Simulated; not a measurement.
# GaN (Fm-3m): converging a phonon calculation, part 4 of 4

Aim: how dense must the meshes and how high the cutoff be for the phonons of GaN (Fm-3m)?

DFT LDA, scalar-relativistic, plane waves, PAW; PAW set soft_1.

So far. Step 11 (Another k mesh, q mesh 2×2×2): The highest optical mode at the zone centre (no LO-TO term) is 257.2 cm⁻¹, +0.0 cm⁻¹ against the base run. Step 12 (Another k mesh, k-mesh 18×18×18, q mesh 2×2×2): The highest optical mode at the zone centre (no LO-TO term) is 257.2 cm⁻¹, +0.0 cm⁻¹ against the base run. The relaxed cell has a = 4.181 Å (conventional setting).

## Step 16: Another cutoff, cutoff 290 eV, q mesh 2×2×2

The cutoff is set to 290 eV on a small fixed q mesh.

File input.yaml:

```yaml
crystal:
  lattice:
    - [0.0, 2.0905572122, 2.0905572122]
    - [2.0905572122, 0.0, 2.0905572122]
    - [2.0905572122, 2.0905572122, 0.0]
  atoms:
    - { symbol: Ga, position: [0.0, 0.0, 0.0] }
    - { symbol: "N", position: [0.5, 0.5, 0.5] }
kpoints:
  mp_grid: { grid: [12, 12, 12] }
hamiltonian:
  xc: lda
  pseudopotentials: { kind: paw, paw: { folder: soft_1 }, xc_functional: pbe }
scf:
  occupations: { method: fixed }
output:
  eigenvalues: true
phonons:
  method: dfpt
  qmesh: [2, 2, 2]
  temperatures: { t_max: 1000, t_step: 50 }
  qpath:
    path:
      - [[0.0, 0.0, 0.0], [0.5, 0.0, 0.5], [0.625, 0.25, 0.625]]
      - [[0.375, 0.375, 0.75], [0.0, 0.0, 0.0], [0.5, 0.5, 0.5], [0.5, 0.25, 0.75], [0.5, 0.0, 0.5]]
    npoints: 10
basis:
  ecutwfc: 290
```

The run is started by

```console
> dft run input.yaml --threads 4 --pin off --max-ram 10240MiB --backend cpu --events-out ev --progress --plain --runs-dir out
```

Numbers of over 12 decimals in the logs are rounded to 6 here.

The log of the run:

```text
[...]
Crystal: 2 atoms, lattice volume = 18.273 Å³
Basis set: ecut = 290 eV, 181 PW (Γ), exchange–correlation on 36×36×36 points (8 copies of the dense FFT grid, shifted against one another)
Bands: 13, of which v1, the nominal top of the filled ones, is band 9 counted from 1 (8 counted from 0)
Symmetry: 48 space group operations
k-points: 72 of 1728
[...]
SCF iter   1: F=—  HF=-4081.205910 eV  |F-HF|=—  |Δ(HF+E_count)|=         —  Δρ=1.13e-1  dr2=1.54e0  ethr=3.10e-3  ⟨swp⟩=3.5  Hψ=3983  notcnv=0  defer=133
[...]
SCF iter   9: F=-4080.783071 eV  HF=-4080.783071 eV  |F-HF|=4.55e-13  |Δ(HF+E_count)|=  5.46e-12  Δρ=2.87e-8  dr2=5.73e-14  ethr=1.00e-12  ⟨swp⟩=4.5  Hψ=3261  notcnv=0
SCF 1 converged in 9 iterations: F = -4080.783071 eV  dr2 = 5.73e-14
[...]
k-points: 163 of 1728 (irreducible under 8 space group operations, time reversal used)
[...]
SCF iter   3: F=-4080.783071 eV  HF=-4080.783071 eV  |F-HF|=9.09e-13  |Δ(HF+E_count)|=  9.09e-13  Δρ=6.68e-8  dr2=2.32e-13  ethr=1.00e-12  ⟨swp⟩=1.0  Hψ=4890  notcnv=0
SCF 2 converged in 3 iterations: F = -4080.783071 eV  dr2 = 2.32e-13
[...]
SCF converged after 9 iterations
Free energy (F): -4080.783071 eV
[...]
Internal energy: -4080.783071 eV  (E = F + TS)
E sigma→0 (E₀):  -4080.783071 eV
Fermi energy:    13.412930 eV
[...]
--- Band table (eV; the first three rows and the last of 72) ---
  k-point 0: bands = [... 5 lower, -0.7854, 12.8732, 12.8732, 12.8732, 15.9822, 28.1781, 28.1781, 28.1781]
  k-point 1: bands = [... 5 lower, -0.7994, 11.9990, 12.8888, 12.8888, 16.6760, 26.1644, 27.6645, 27.6645]
  k-point 2: bands = [... 5 lower, -0.8055, 10.3282, 12.9366, 12.9366, 17.7704, 24.2410, 26.2363, 26.2363]
  k-point 71: bands = [... 5 lower, 2.2104, 7.8048, 7.8048, 8.5766, 18.6007, 23.4128, 23.8073, 23.8073]
[...]
ASR residual: 2.389e-5 → 0.000e0 eV/Å²; symmetrization residual: 4.532e-6 eV/Å²
  ASR residual per site (eV/Å²): 2.39e-5 1.05e-5
  Γ frequencies (cm⁻¹): 0.00 0.00 0.00 264.10 264.10 264.10
[...]
ε∞ (high-frequency dielectric tensor):
        7.941431     0.000000    -0.000000
        0.000000     7.941431    -0.000000
        0.000000    -0.000000     7.941431
[...]
Born effective charges Z* (e; rows j = field, columns β = displacement):
    site 0:
         3.55023   -0.00000    0.00000
         0.00000    3.55023    0.00000
        -0.00000    0.00000    3.55023
    site 1:
        -3.55023    0.00000    0.00000
        -0.00000   -3.55023   -0.00000
         0.00000   -0.00000   -3.55023
  Z* charge neutrality: 1.033e-4 e pre-enforcement
[...]
optical modes at Γ without the LO–TO term, one row a degenerate level:
      ω (cm⁻¹)  modes    IR ((D/Å)²/amu)
        264.10      3            74.7921
  optical modes at Γ + LO–TO along q̂ = [1.0000, 0.0000, 0.0000]:
      ω (cm⁻¹)  modes    IR ((D/Å)²/amu)
        264.10      2            49.8614
        660.43      1            24.9307
  optical modes at Γ + LO–TO along q̂ = [0.0000, 1.0000, 0.0000]:
      ω (cm⁻¹)  modes    IR ((D/Å)²/amu)
        264.10      2            49.8614
        660.43      1            24.9307
  optical modes at Γ + LO–TO along q̂ = [0.0000, 0.0000, 1.0000]:
      ω (cm⁻¹)  modes    IR ((D/Å)²/amu)
        264.10      2            49.8614
        660.43      1            24.9307
--- Phonons (arbitrary-q DFPT): 3 irreducible q on the 2×2×2 mesh ---
[...]
interpolated dispersion: 63 rows × 6 modes
[...]
```

Elapsed: 18 s, on 4 threads of Arm Neoverse V1, shared host; peak memory 0.52 GiB; 54 s of CPU time.

The run finished; it serves as a test, and its numbers are not taken as the result.

## Step 17: Another cutoff, cutoff 360 eV, q mesh 2×2×2

The cutoff is set to 360 eV on a small fixed q mesh.

input.yaml, as its differences from that of step 16:

```diff
@@ -27,2 +27,2 @@
 basis:
-  ecutwfc: 290
+  ecutwfc: 360
```

The log of the run:

```text
[...]
Crystal: 2 atoms, lattice volume = 18.273 Å³
Basis set: ecut = 360 eV, 283 PW (Γ), exchange–correlation on 40×40×40 points (8 copies of the dense FFT grid, shifted against one another)
Bands: 13, of which v1, the nominal top of the filled ones, is band 9 counted from 1 (8 counted from 0)
Symmetry: 48 space group operations
k-points: 72 of 1728
[...]
optical modes at Γ + LO–TO along q̂ = [0.0000, 1.0000, 0.0000]:
      ω (cm⁻¹)  modes    IR ((D/Å)²/amu)
        254.63      2            49.7593
        657.33      1            24.8797
  optical modes at Γ + LO–TO along q̂ = [0.0000, 0.0000, 1.0000]:
      ω (cm⁻¹)  modes    IR ((D/Å)²/amu)
        254.63      2            49.7593
        657.33      1            24.8797
--- Phonons (arbitrary-q DFPT): 3 irreducible q on the 2×2×2 mesh ---
[...]
interpolated dispersion: 63 rows × 6 modes
[...]
[key lines of the parts left out:]
SCF converged after 9 iterations
Free energy (F): -4081.182733 eV
Fermi energy:    13.402668 eV
```

It took 19 s on 4 threads; peak memory 0.56 GiB.

The highest optical mode at the zone centre (no LO-TO term) is 254.6 cm⁻¹, -2.6 cm⁻¹ against the base run.

## Step 18: Another cutoff, cutoff 550 eV, q mesh 2×2×2

The cutoff is set to 550 eV on a small fixed q mesh.

input.yaml, as its differences from that of step 17:

```diff
@@ -27,2 +27,2 @@
 basis:
-  ecutwfc: 360
+  ecutwfc: 550
```

The log of the run:

```text
[...]
Crystal: 2 atoms, lattice volume = 18.273 Å³
Basis set: ecut = 550 eV, 531 PW (Γ), exchange–correlation on 48×48×48 points (8 copies of the dense FFT grid, shifted against one another)
Bands: 13, of which v1, the nominal top of the filled ones, is band 9 counted from 1 (8 counted from 0)
Symmetry: 48 space group operations
k-points: 72 of 1728
[...]
optical modes at Γ + LO–TO along q̂ = [0.0000, 1.0000, 0.0000]:
      ω (cm⁻¹)  modes    IR ((D/Å)²/amu)
        256.70      2            49.7251
        658.10      1            24.8626
  optical modes at Γ + LO–TO along q̂ = [0.0000, 0.0000, 1.0000]:
      ω (cm⁻¹)  modes    IR ((D/Å)²/amu)
        256.70      2            49.7251
        658.10      1            24.8626
--- Phonons (arbitrary-q DFPT): 3 irreducible q on the 2×2×2 mesh ---
[...]
interpolated dispersion: 63 rows × 6 modes
[...]
[key lines of the parts left out:]
SCF converged after 9 iterations
Free energy (F): -4081.220845 eV
Fermi energy:    13.400750 eV
```

It took 25 s on 4 threads; peak memory 0.74 GiB; 86 s of CPU time.

Frequencies (cm⁻¹) solved at each irreducible wavevector; negative means imaginary. Frequencies by wavevector, by row:

| q in reciprocal lattice units | star | mode 1 | mode 2 | mode 3 | mode 4 | mode 5 | mode 6 |
| --- | --- | --- | --- | --- | --- | --- | --- |
| 0 0 0 | 1 | 0 | 0 | 0 | 256.7 | 256.7 | 256.7 |
| 0 0 -0.5 | 4 | 155.5 | 155.5 | 194.3 | 194.3 | 379 | 647.5 |
| 0 -0.5 -0.5 | 3 | 166.8 | 166.8 | 257.8 | 430.5 | 430.5 | 588.2 |

The highest optical mode at the zone centre (no LO-TO term) is 256.7 cm⁻¹, -0.5 cm⁻¹ against the base run.

## Step 19: What came out

| Item | Value |
| --- | --- |
| mean frequency, q mesh 2×2×2 | 312 cm⁻¹ |
| mean frequency, q mesh 3×3×3 | 326 cm⁻¹ |
| mean frequency, q mesh 6×6×6 | 329 cm⁻¹ |
| highest optical mode at the zone centre (no LO-TO term), k-mesh 4×4×4 | 243 cm⁻¹ |
| highest optical mode at the zone centre (no LO-TO term), k-mesh 6×6×6 | 255 cm⁻¹ |
| highest optical mode at the zone centre (no LO-TO term), k-mesh 8×8×8 | 257 cm⁻¹ |
| highest optical mode at the zone centre (no LO-TO term), k-mesh 12×12×12 | 257 cm⁻¹ |
| highest optical mode at the zone centre (no LO-TO term), k-mesh 18×18×18 | 257 cm⁻¹ |
| highest optical mode at the zone centre (no LO-TO term), cutoff 230 eV | 354 cm⁻¹ |
| highest optical mode at the zone centre (no LO-TO term), cutoff 290 eV | 264 cm⁻¹ |
| highest optical mode at the zone centre (no LO-TO term), cutoff 360 eV | 255 cm⁻¹ |
| highest optical mode at the zone centre (no LO-TO term), cutoff 550 eV | 257 cm⁻¹ |

**Reading.** Over the whole q mesh series, coarse runs included, the mean frequency runs from 312.4 to 329.4 cm⁻¹; from 3×3×3 on it stays within 3.2 cm⁻¹ of the finest run (6×6×6), against a tolerance of 3.3. Over the whole k mesh series, coarse runs included, the lowest mode on the q mesh (acoustic modes at Γ apart) runs from -415.7 to 155.7 cm⁻¹; from 12×12×12 on all solved modes stay within 2.2 cm⁻¹ of the finest run (18×18×18), against a tolerance of 6.5. Over the whole cutoff series, coarse runs included, the lowest mode on the q mesh (acoustic modes at Γ apart) runs from 155.1 to 198.5 cm⁻¹; from 360 eV on all solved modes stay within 3.0 cm⁻¹ of the finest run (550 eV), against a tolerance of 6.5. All runs share the cell relaxed at the base settings, which is not exactly at rest under another k mesh or cutoff. The PAW files were made for PBE and serve the other functionals too. These are harmonic frequencies at zero temperature: anharmonic shifts, linewidths and thermal expansion are left out.

[Logs are printed without paths, hosts, clocks, repeated set-up lines and the standing remarks that a program may print on its own settings, such as how far it seeks lower states.]

[Hosts, paths, dates, database ids (printed as entryN), source tags and the programs' standing remarks are cut or masked in the printed files.]
